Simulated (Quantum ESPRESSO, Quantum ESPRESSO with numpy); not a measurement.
Records of electronic-structure calculations.

```json
{"subject": "Band extrema and thermoelectric coefficients of SrCl2", "lattice_ang": [[0.0, 3.3995, 3.3995], [3.3995, 0.0, 3.3995], [3.3995, 3.3995, 0.0]], "atoms": [["Sr", 0.0, 0.0, 0.0], ["Cl", 0.25, 0.25, 0.25], ["Cl", 0.75, 0.75, 0.75]], "method": "DFT LDA, scalar-relativistic, plane waves, GBRV ultrasoft pseudopotentials", "program": "Quantum ESPRESSO 7.5 and Quantum ESPRESSO with numpy post-processing", "settings_of_one_run": "cutoff 40 Ry, 6×6×6 k-mesh, fixed occupations, SCF threshold 1.00e-11 Ry", "cost": "6 runs, 2.8 min in all on 4 MPI ranks of Arm Neoverse N1, shared host (the runs of this entry)", "notes": "The order of the valleys is fragile: by their volume potentials in LDA the Γ valley drops below the X valley at a volume change of about +1.5 %, while the starting entry lies at +8.1 %, beyond that point. Semilocal functionals usually give gaps that are too small, and light masses that are too light along with them. Spin–orbit coupling is left out, which can shift and split bands of the heavier elements.", "results": {"gap": "5.101 eV, direct", "valence_band_maximum": "X", "conduction_band_minimum": "X", "electron_masses_m": "0.593, 0.593, 0.913", "electron_valleys": "3", "hole_masses_m": "0.382, 3.46, 3.46", "hole_valleys": "3", "seebeck_coefficient_at_300_k_n_type_1e19_cm_minus3_x_y_z": "-348, -348, -348 µV/K", "seebeck_coefficient_at_300_k_p_type_1e19_cm_minus3_x_y_z": "469, 469, 469 µV/K"}}
```

[Launcher and loader lines and one remark on files are left out of these logs.]

[Logs are printed without paths, hosts, clocks, repeated set-up lines and the standing remarks that a program may print on its own settings, such as how far it seeks lower states.]

[Hosts, paths, dates, database ids (printed as entryN), source tags and the programs' standing remarks are cut or masked in the printed files.]
